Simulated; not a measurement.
# Si (Fd-3m): Al_Si, q = −1, part 2 of 2

How does the lattice of Si (Fd-3m) respond to Al_Si at charge −1, and which states lie at the filling edge? The model is a cell of 64 host atoms with 1 Si taken out and 1 Al put in.

Plane-wave PAW DFT, PBE; relaxation and single points of a defect supercell at fixed charge in a uniform background.

So far: Set-up; Relaxing the atoms, PBE.

## Step 3: Levels and charges at this geometry

Level of this step: plane-wave PAW DFT, PBE; single point of a charged defect supercell on the structure relaxed with PBE; PAW set soft_1.

The relaxed structure is kept and the sampling changed to a 2×2×2 shifted mesh. This run also reports how far each state near the gap is spread, and the spin density at the nuclei.

The sampling is now a 2×2×2 shifted mesh.

File qm1_M2.point/input.yaml:

```yaml
crystal:
  checkpoint: "../qm1_M2.relax_smeared.run"
  host: checkpoint
total_charge: -1
basis:
  ecutwfc: 420
  xc_grid: 2
hamiltonian:
  xc: pbe
  pseudopotentials: { kind: paw, paw: { folder: soft_1 } }
kpoints:
  mp_grid: { grid: [2, 2, 2], shift: [0.5, 0.5, 0.5] }
magnetization:
  spin_polarized: true
  initial_magnetization: 2
  spin_locking: { lock_magnetization: hard }
scf:
  occupations: { method: fermi_dirac, width: 0.01 }
  max_iter: 100
output:
  forces: true
  eigenvalues: true
  charged_corrections:
    epsilon: 12.98
    static_epsilon: 12.98
    defect_position: [0.5, 0.5, 0.5]
  eigenstates: { localisation: true }
  populations: true
  efg: {}
  band_densities: [{ bands: [v1, v1] }, { bands: [c1, c1] }]
  write_density: true
  write_potential: true
  volumetric_format: npy
checkpoint:
  read: "../qm1_M2.relax_smeared.run"
  write: "../qm1_M2.point.run"
  compress: false
  write_wavefunctions: false
  write_every: 100000
```

Launch:

```
> dft run input.yaml --threads 4 --pin off --max-ram 7536MiB --backend cpu --events-out ev --progress --plain --runs-dir out
```

Numbers of over 12 decimals in the logs are rounded to 6 here.

Output:

```text
[...]
crystal.checkpoint: the structure is that of <dir>, a `relax` run, at its step 7: its result, under pbe at a charge of -1 e; 64 atoms read, 0 with a starting moment; crystal.structure_sha256 for this input is
[...]
Crystal: 64 atoms, lattice volume = 1309.010 Å³
Basis set: ecut = 420 eV, 25677 PW (Γ), exchange–correlation on 150×150×150 points (8 copies of the dense FFT grid, shifted against one another)
Bands: 193, of which v1, the nominal top of the filled ones, is band 128 counted from 1 (127 counted from 0)
Symmetry: 1 space group operations
[...]
k-points: 4 of 8 (time reversal used)
[...]
Stability of the state it starts from, as read at its close in the collinear treatment: not read negative (Ritz values of 1 − χ₀K, real part plus size of imaginary part, from 0.80 to 1.3, by its mixing steps under no symmetry); [...]
Starting moments: Σ|m| = 2 μB on 64 of 64 sites; this step starts from the density that it was given
[...]
iter 1 solved again at ethr=7.04e-5 eV; its pass at ethr=3.10e-3 eV (dr2=1.80e-1 eV) is discarded
[...]
SCF iter   8: F=-40585.589377 eV  HF=-40585.589377 eV  |F-HF|=3.54e-9  |Δ(HF+E_count)|=   8.08e-8  Δρ=2.04e-7 (↑2.04e-7 ↓1.96e-7)  dr2=1.01e-8  dr2_m=7.01e-11  M=2.000 μB ∫|m|=2.000 μB  ethr=3.91e-11  ⟨swp⟩=23.9  Hψ=13846  notcnv=0
SCF 1 converged in 8 iterations: F = -40585.589377 eV  dr2 = 1.01e-8
[...]
SCF converged after 8 iterations
[...]
Magnetization: 2.0000 μB (129.0000 up, 127.0000 down)
Absolute magnetization: 2.0003 μB (∫|ρ↑−ρ↓|, with the PAW one-centre terms)
[...]
Per-site moments (μB) at R_I (Å): [(0.00939511, 0.973489), (0.010063, 0.974009), (0.00895317, 0.974587), [... 61 left out ...]
Free energy (F): -40585.589377 eV
[...]
Internal energy: -40585.573960 eV  (E = F + TS)
E sigma→0 (E₀):  -40585.581668 eV
Entropy (-TS):   -0.015417 eV (-0.241 meV/atom)
Fermi energy:    6.324687 (↑ 6.864395, ↓ 5.786614) eV
[...]
--- Forces (eV/Å), atoms counted from 1 ---
  atom   1  Si    -0.05023094    -0.12690837     0.05049248
  atom   2  Si    -0.03268205     0.04109686    -0.11224036
  [... 13 atoms left out ...]
  atom  16  Si    -0.06784864     0.03683824     0.06882449
  [... 6 atoms left out ...]
  atom  23  Si    -0.05940787     0.03820293     0.05841916
  [... 4 atoms left out ...]
  atom  28  Si     0.11557519     0.01012363     0.05011357
  [... 5 atoms left out ...]
  atom  34  Si    -0.05793687     0.00902997    -0.11235490
  [... 3 atoms left out ...]
  atom  38  Si    -0.06036885     0.08395537     0.05937885
  [... 5 atoms left out ...]
  atom  44  Si     0.11214880     0.00946845     0.05837838
  [... 6 atoms left out ...]
  atom  51  Si     0.09598645    -0.05584602    -0.09604680
  [... 5 atoms left out ...]
  atom  57  Al     0.03294756    -0.08534414    -0.03225139
  atom  58  Si    -0.04963846     0.01050995    -0.11516490
  [... 2 atoms left out ...]
  atom  61  Si    -0.05838830     0.03894837     0.05921743
  [... 3 atoms left out ...]
  max |Σ_I F_I| component: 5.72e-6 eV/Å
--- PAW observables at the nuclei: V_zz in 10²¹ V/m², potentials from the cell's mean, atoms counted from 1 ---
  [... 30 lines on atoms farther from the defect left out ...]
  atom  16  Si V_zz =    -2.769661   η = 0.2274   by run symmetry: allowed
            electrostatic potential = -1358.576604 V   contact ρ = 12877.103328 e/Å³   contact ρ_s (e/Å³): all electrons +0.165987, valence +0.169829
  [... 12 lines on atoms farther from the defect left out ...]
  atom  23  Si V_zz =    -2.899276   η = 0.2068   by run symmetry: allowed
[...]
atom  28  Si V_zz =    +0.154264   η = 0.7277   by run symmetry: allowed
[...]
atom  34  Si V_zz =    -0.644985   η = 0.7150   by run symmetry: allowed
[...]
atom  38  Si V_zz =    -1.454222   η = 0.0795   by run symmetry: allowed
[...]
atom  44  Si V_zz =    -0.644647   η = 0.7124   by run symmetry: allowed
[...]
atom  51  Si V_zz =    -0.612425   η = 0.9437   by run symmetry: allowed
[...]
atom  57  Al V_zz =    +1.005457   η = 0.1760   by run symmetry: allowed
[...]
atom  58  Si V_zz =    +0.153285   η = 0.7478   by run symmetry: allowed
[...]
atom  61  Si V_zz =    -2.896374   η = 0.2074   by run symmetry: allowed
[...]
--- Charged-cell corrections in eV (Makov–Payne, q = -1.000 e, ε = 12.980) ---
[...]
E_corr1          = +0.143870  (monopole, q²α_M/2εL)
[...]
--- Band table (eV; the first three rows and the last of 8) ---
[...]
[... further k-points left out ...]
--- Löwdin populations: 64 sites ---
  site symbol       q [e]    m [muB]
     0     Si      3.9708     0.0232
     1     Si      3.9745     0.0257
  [... 13 atoms left out ...]
    15     Si      4.0910     0.0508
  [... 6 atoms left out ...]
    22     Si      4.0846     0.0362
  [... 4 atoms left out ...]
    27     Si      3.9630     0.0350
  [... 5 atoms left out ...]
    33     Si      3.9644     0.0308
  [... 3 atoms left out ...]
    37     Si      4.0665     0.0871
  [... 5 atoms left out ...]
    43     Si      3.9644     0.0308
  [... 6 atoms left out ...]
    50     Si      3.9625     0.0311
  [... 5 atoms left out ...]
    56     Al      2.8666     0.0653
    57     Si      3.9630     0.0350
  [... 2 atoms left out ...]
    60     Si      4.0845     0.0364
  [... 3 atoms left out ...]
  spilling = 0.009882 (of n_electrons = 256.000000)
--- Band densities, each state counted as filled ---
  window                                       electrons  max residual (eV)  cut levels
  bands: [v1, v1]                    1.000000 + 1.000000             1.1e-5           0
  bands: [c1, c1]                    1.000000 + 1.000000             2.5e-4           0
```

Elapsed: 2.1 min, on 4 threads of Arm Neoverse V2, shared host; peak memory 4.9 GiB.

Under PBE at a 2×2×2 shifted mesh the largest force component on this structure is 0.15 eV/Å, so it isn't at rest in these settings.

From eigenstates.tsv, first k-point; energies on the run's zero. The participation number counts the atoms that a state is spread over, of 64; bands count from 0.

```tsv
spin	band	energy (eV)	occupation	participation	largest share on	share
down	121	5.015	1.00	47.5	Si61	0.05
down	122	5.023	1.00	21.1	Si61	0.15
down	123	5.203	1.00	55.1	Si32	0.03
down	124	5.353	1.00	45.0	Si23	0.05
down	125	5.396	1.00	42.7	Si38	0.07
down	126	5.773	0.80	41.8	Si23	0.06
down	127	5.860	0.00	41.3	Si38	0.08
down	128	6.902	0.00	62.8	Si52	0.02
down	129	6.920	0.00	62.9	Si43	0.02
down	130	6.945	0.00	62.2	Si5	0.02
down	131	7.352	0.00	62.6	Si41	0.02
up	123	5.175	1.00	55.2	Si32	0.02
up	124	5.321	1.00	44.6	Si23	0.05
up	125	5.341	1.00	43.1	Si38	0.07
up	126	5.741	1.00	44.1	Si23	0.06
up	127	5.795	1.00	46.9	Si38	0.07
up	128	6.848	0.84	62.8	Si52	0.02
up	129	6.887	0.10	62.9	Si43	0.02
up	130	6.919	0.00	62.2	Si5	0.02
up	131	7.311	0.00	62.5	Si41	0.02
up	132	7.336	0.00	62.6	Si25	0.02
up	133	7.337	0.00	62.4	Si25	0.02
```

Valence electrons by atom (Löwdin), nearest atoms first, with the excess over far atoms of the same element, which can also hold differences between inequivalent host sites (the log counts sites from 0):

```tsv
atom	distance from the centre (Å)	electrons	excess
Al57	0.01	2.867	-
Si16	2.42	4.091	0.118
Si61	2.43	4.085	0.112
Si23	2.43	4.085	0.112
Si38	2.45	4.067	0.094
Si51	3.87	3.962	-0.011
Si44	3.88	3.964	-0.009
Si34	3.88	3.964	-0.009
```

The atoms' spheres hold 0.74 of the 2 μB, none over 0.04 μB.

Contact couplings A = (2/3) μ0 ge μB gN μN ρs / (2S h), for each element's most abundant magnetic isotope:

```tsv
atom	isotope	distance from the centre (Å)	contact spin density (e/Å³)	A (MHz)
Si56	29Si	7.11	0.294	-19.3
Si32	29Si	4.52	0.264	-17.4
Si8	29Si	4.54	0.259	-17.0
Si48	29Si	4.54	0.259	-17.0
Si40	29Si	5.98	0.25	-16.5
Si64	29Si	5.98	0.234	-15.4
Si24	29Si	5.98	0.234	-15.4
Si16	29Si	2.42	0.166	-10.9
Si52	29Si	6.69	0.144	-9.5
Si18	29Si	6.69	0.144	-9.5
```

Spin density in the ac plane at fractional y = 0.500, through the centre, with atoms of Si and Al within 0.45 Å of it.

Ten even steps from '_' (0.02 × 1e-2 e/Å³) to '@' (1.08 × 1e-2 e/Å³), each cell a mean:
```
..----::..________..........______....____________......::..__
::==--::..____............________......________..........____
..::....__................________....______..........________
________..--==--::______________________....::::......________
______..::++++==..____________________....::::......__________
____....::==--..__......______________....::..________________
__..........____..----..________________....______....________
........______..::--::________..........________......________
........________....______..::::::::::..__________..__________
......________________..::======----::....__________________..
..____________________::==++==::........______________________
____________________..::--==..____..::::..__________........__
__....______________..::----..__..++##==::..______........____
__......____________..::::::..::++@@@@**--..______........____
__......____......__..........::==####==::____..........______
__________........______..____..::::::..__..::::....__________
________..::::....______________________..--==::..____________
______....::..________________________..::--::____......______
____..........____....________________......__..--++==::..____
............____......__________........______::++**==::..____
........__________..__________..........______..----::..____..
::::..________________________......__________......______..::
::..__________________________..______________________..::----
____....______________......______________________....::----..
```
Columns run along a (10.9 Å), rows up along c (10.9 Å). Atoms in or near the plane, at fractional coordinates: Si at (0.00, 0.00), Si at (0.25, 0.25), Si at (0.00, 0.50), Si at (0.25, 0.75), Si at (0.50, 0.00), Si at (0.75, 0.25), Al at (0.50, 0.50), Si at (0.75, 0.75).

Electrostatic potential energy in the ac plane at fractional y = 0.500, through the centre, with atoms of Si and Al within 0.45 Å of it. With pseudopotentials it is smooth inside the atoms' cores, unlike the true potential.

Ten even steps from '_' (-28 eV) to '@' (10 eV), each cell a mean:
```
::__==%%@@@@@@@@@@@@@@@@%%++__......##@@@@@@@@@@@@@@@@@@##::__
--++##%%@@@@@@@@@@@@@@@@@@##++----**%%@@@@@@@@@@@@@@@@@@%%**==
%%%%@@@@@@@@@@@@@@@@@@@@@@@@%%%%%%%%@@@@@@@@@@@@@@@@@@@@@@@@%%
@@@@@@@@@@%%%%####%%%%@@@@@@@@@@@@@@@@@@@@%%######%%@@@@@@@@@@
@@@@@@@@@@##--____--##@@@@@@@@@@@@@@@@@@%%++..__..++%%@@@@@@@@
@@@@@@@@%%++__--==__++%%@@@@@@@@@@@@@@@@##::__++....##@@@@@@@@
@@@@@@@@%%**__....__**%%@@@@@@@@@@@@@@@@%%--__..__::##@@@@@@@@
@@@@@@@@@@%%**----**%%@@@@@@@@@@@@@@@@@@%%##++--==##%%@@@@@@@@
@@@@@@@@@@@@%%%%%%@@@@@@@@@@@@@@@@@@@@@@@@@@%%%%%%@@@@@@@@@@@@
##%%%%@@@@@@@@@@@@@@@@@@@@%%%%####%%@@@@@@@@@@@@@@@@@@@@@@%%##
__::**%%@@@@@@@@@@@@@@@@%%**++++++++%%@@@@@@@@@@@@@@@@@@%%==..
++__--%%@@@@@@@@@@@@@@@@%%++##@@@@++**@@@@@@@@@@@@@@@@@@**....
::__==%%@@@@@@@@@@@@@@@@%%++**%%##++##@@@@@@@@@@@@@@@@@@##::__
--++##%%@@@@@@@@@@@@@@@@@@##**++++**%%@@@@@@@@@@@@@@@@@@%%**==
%%%%@@@@@@@@@@@@@@@@@@@@@@@@@@%%%%@@@@@@@@@@@@@@@@@@@@@@@@@@%%
@@@@@@@@@@%%%%####%%%%@@@@@@@@@@@@@@@@@@@@%%######%%@@@@@@@@@@
@@@@@@@@@@##--____--##@@@@@@@@@@@@@@@@@@%%**..__..++%%@@@@@@@@
@@@@@@@@%%++__----__++%%@@@@@@@@@@@@@@@@##::__++....##@@@@@@@@
@@@@@@@@%%++__....__**%%@@@@@@@@@@@@@@@@%%--__::__::##@@@@@@@@
@@@@@@@@@@%%++----**%%@@@@@@@@@@@@@@@@@@%%##==--==##%%@@@@@@@@
@@@@@@@@@@@@%%%%%%%%@@@@@@@@@@@@@@@@@@@@@@@@%%%%%%@@@@@@@@@@@@
####%%@@@@@@@@@@@@@@@@@@@@%%%%####%%%%@@@@@@@@@@@@@@@@@@@@%%##
__::**%%@@@@@@@@@@@@@@@@%%**::__..==%%@@@@@@@@@@@@@@@@@@%%==..
++__--%%@@@@@@@@@@@@@@@@%%==__==::__**@@@@@@@@@@@@@@@@@@**..::
```
Columns run along a (10.9 Å; values clipped at the 3rd and 97th percentile), rows up along c (10.9 Å). Atoms in or near the plane, at fractional coordinates: Si at (0.00, 0.00), Si at (0.25, 0.25), Si at (0.00, 0.50), Si at (0.25, 0.75), Si at (0.50, 0.00), Si at (0.75, 0.25), Al at (0.50, 0.50), Si at (0.75, 0.75).

Valence density in the ac plane at fractional y = 0.500, through the centre, with atoms of Si and Al within 0.45 Å of it. It is the smooth field of the valence electrons, not physical close to the nuclei.

Values in e/Å³, 13 rows by 16 columns, each cell a mean:
```
0.31 0.31 0.12 0.05 0.04 0.09 0.24 0.34 0.31 0.31 0.12 0.05 0.04 0.09 0.25 0.34
0.18 0.17 0.17 0.18 0.18 0.17 0.17 0.18 0.18 0.18 0.17 0.18 0.18 0.18 0.17 0.18
0.04 0.09 0.25 0.34 0.31 0.30 0.12 0.05 0.04 0.09 0.25 0.34 0.31 0.31 0.12 0.05
0.03 0.08 0.26 0.31 0.27 0.30 0.11 0.04 0.03 0.08 0.25 0.32 0.28 0.31 0.11 0.04
0.12 0.14 0.19 0.24 0.24 0.20 0.15 0.11 0.11 0.14 0.18 0.24 0.24 0.21 0.15 0.12
0.33 0.28 0.13 0.06 0.06 0.10 0.18 0.19 0.18 0.21 0.12 0.06 0.06 0.10 0.23 0.33
0.24 0.32 0.11 0.04 0.03 0.07 0.18 0.13 0.09 0.19 0.10 0.04 0.03 0.08 0.26 0.29
0.30 0.25 0.14 0.09 0.08 0.11 0.18 0.20 0.18 0.19 0.13 0.09 0.08 0.12 0.21 0.30
0.09 0.12 0.22 0.30 0.30 0.24 0.14 0.09 0.08 0.11 0.20 0.29 0.30 0.25 0.14 0.09
0.03 0.08 0.26 0.29 0.24 0.31 0.11 0.04 0.03 0.07 0.25 0.29 0.24 0.32 0.11 0.04
0.06 0.10 0.24 0.34 0.33 0.28 0.13 0.06 0.06 0.10 0.23 0.33 0.32 0.28 0.13 0.06
0.24 0.21 0.16 0.13 0.13 0.14 0.19 0.24 0.24 0.21 0.15 0.13 0.13 0.14 0.19 0.24
0.27 0.32 0.12 0.04 0.03 0.08 0.25 0.32 0.27 0.31 0.12 0.04 0.03 0.08 0.25 0.32
```
Columns run along a (10.9 Å), rows up along c (10.9 Å). Atoms in or near the plane, at fractional coordinates: Si at (0.00, 0.00), Si at (0.25, 0.25), Si at (0.00, 0.50), Si at (0.25, 0.75), Si at (0.50, 0.00), Si at (0.75, 0.25), Al at (0.50, 0.50), Si at (0.75, 0.75).

From the caveats of place-levels on the PBE run of this state at a 2×2×2 shifted mesh, each cut to its opening words:

- charge −1 (2 μB): it parts from the run at its places by a charge that spreads by about 4.4 Å along one vector (1.9 Å or more is wide), by its potential at epsilon 12.98, taken [...]
- charge −1 (2 μB): its displacements don't fall off away from the defect: farther atoms stand 0.011 Å off the host's places
- charge −1 (2 μB): its moments are held at its close (magnetization.spin_locking), by a field of 0.539 eV a Bohr magneton, and its energy and levels are of the state that this [...]

## Step 4: What came out

| Property | Result |
| --- | --- |
| charge | −1 |
| total moment | 2.00 μB, locked in the input |
| energy over the lowest state of this charge, uncorrected | 1.07 eV |
| energy gained in the first finished relaxation of this state as set up | 0.47 eV, from the randomly displaced start |
| largest displacement from the ideal sites | 0.08 Å |
| neighbours of Al57 | Si 2.42, Si 2.42, Si 2.43, Si 2.46, Si 3.87, Si 3.87, Si 3.88, Si 3.88, Si 3.88, Si 3.88, Si 3.89, Si 3.89, Si 3.89, Si 3.89 Å |
| move of Al57 off its site | 0.02 Å |
| states at the filling edge | filled in part |

**Reading.** At charge −1 the cell relaxes by 0.47 eV from its start (a figure that depends in part on that start) in its first finished relaxation; after the last one (PBE) atoms stand up to 0.08 Å from the ideal sites. place-levels (PBE) holds charge −1 at 0 μB (lowest) and 2 μB (1.08 eV over the lowest). Another run of this charge, with another spin or start, lies 1.07 eV lower under PBE at a 2×2×2 shifted mesh, so this is not the ground state. The energy fell by 0.466 eV from the randomly displaced start; against the sites as typed, Si38 ends farthest off, by 0.08 Å, once the mean shift is taken out. Under PBE at a 2×2×2 shifted mesh, some levels at the filling edge are filled in part, under a smearing of 0.01 eV. Under PBE the spin or a carrier reads as spread out; as far as it is, those hyperfine couplings shrink as the cell grows and aren't those of a centre alone. What this leaves open: PBE makes the gap too small and tends to spread out bound carriers; force components of up to 0.15 eV/Å remain in a run at the final settings.

[Logs are printed without paths, hosts, clocks, repeated set-up lines and the standing remarks that a program may print on its own settings, such as how far it seeks lower states.]

[Hosts, paths, dates, database ids (printed as entryN), source tags and the programs' standing remarks are cut or masked in the printed files.]

[A defect's name tells the site on which it was built; relaxed atoms can leave that site.]

[For some hosts the program warned that the k-mesh of the response run may be too coarse for force constants and the static dielectric constant; such warnings are not shown here.]
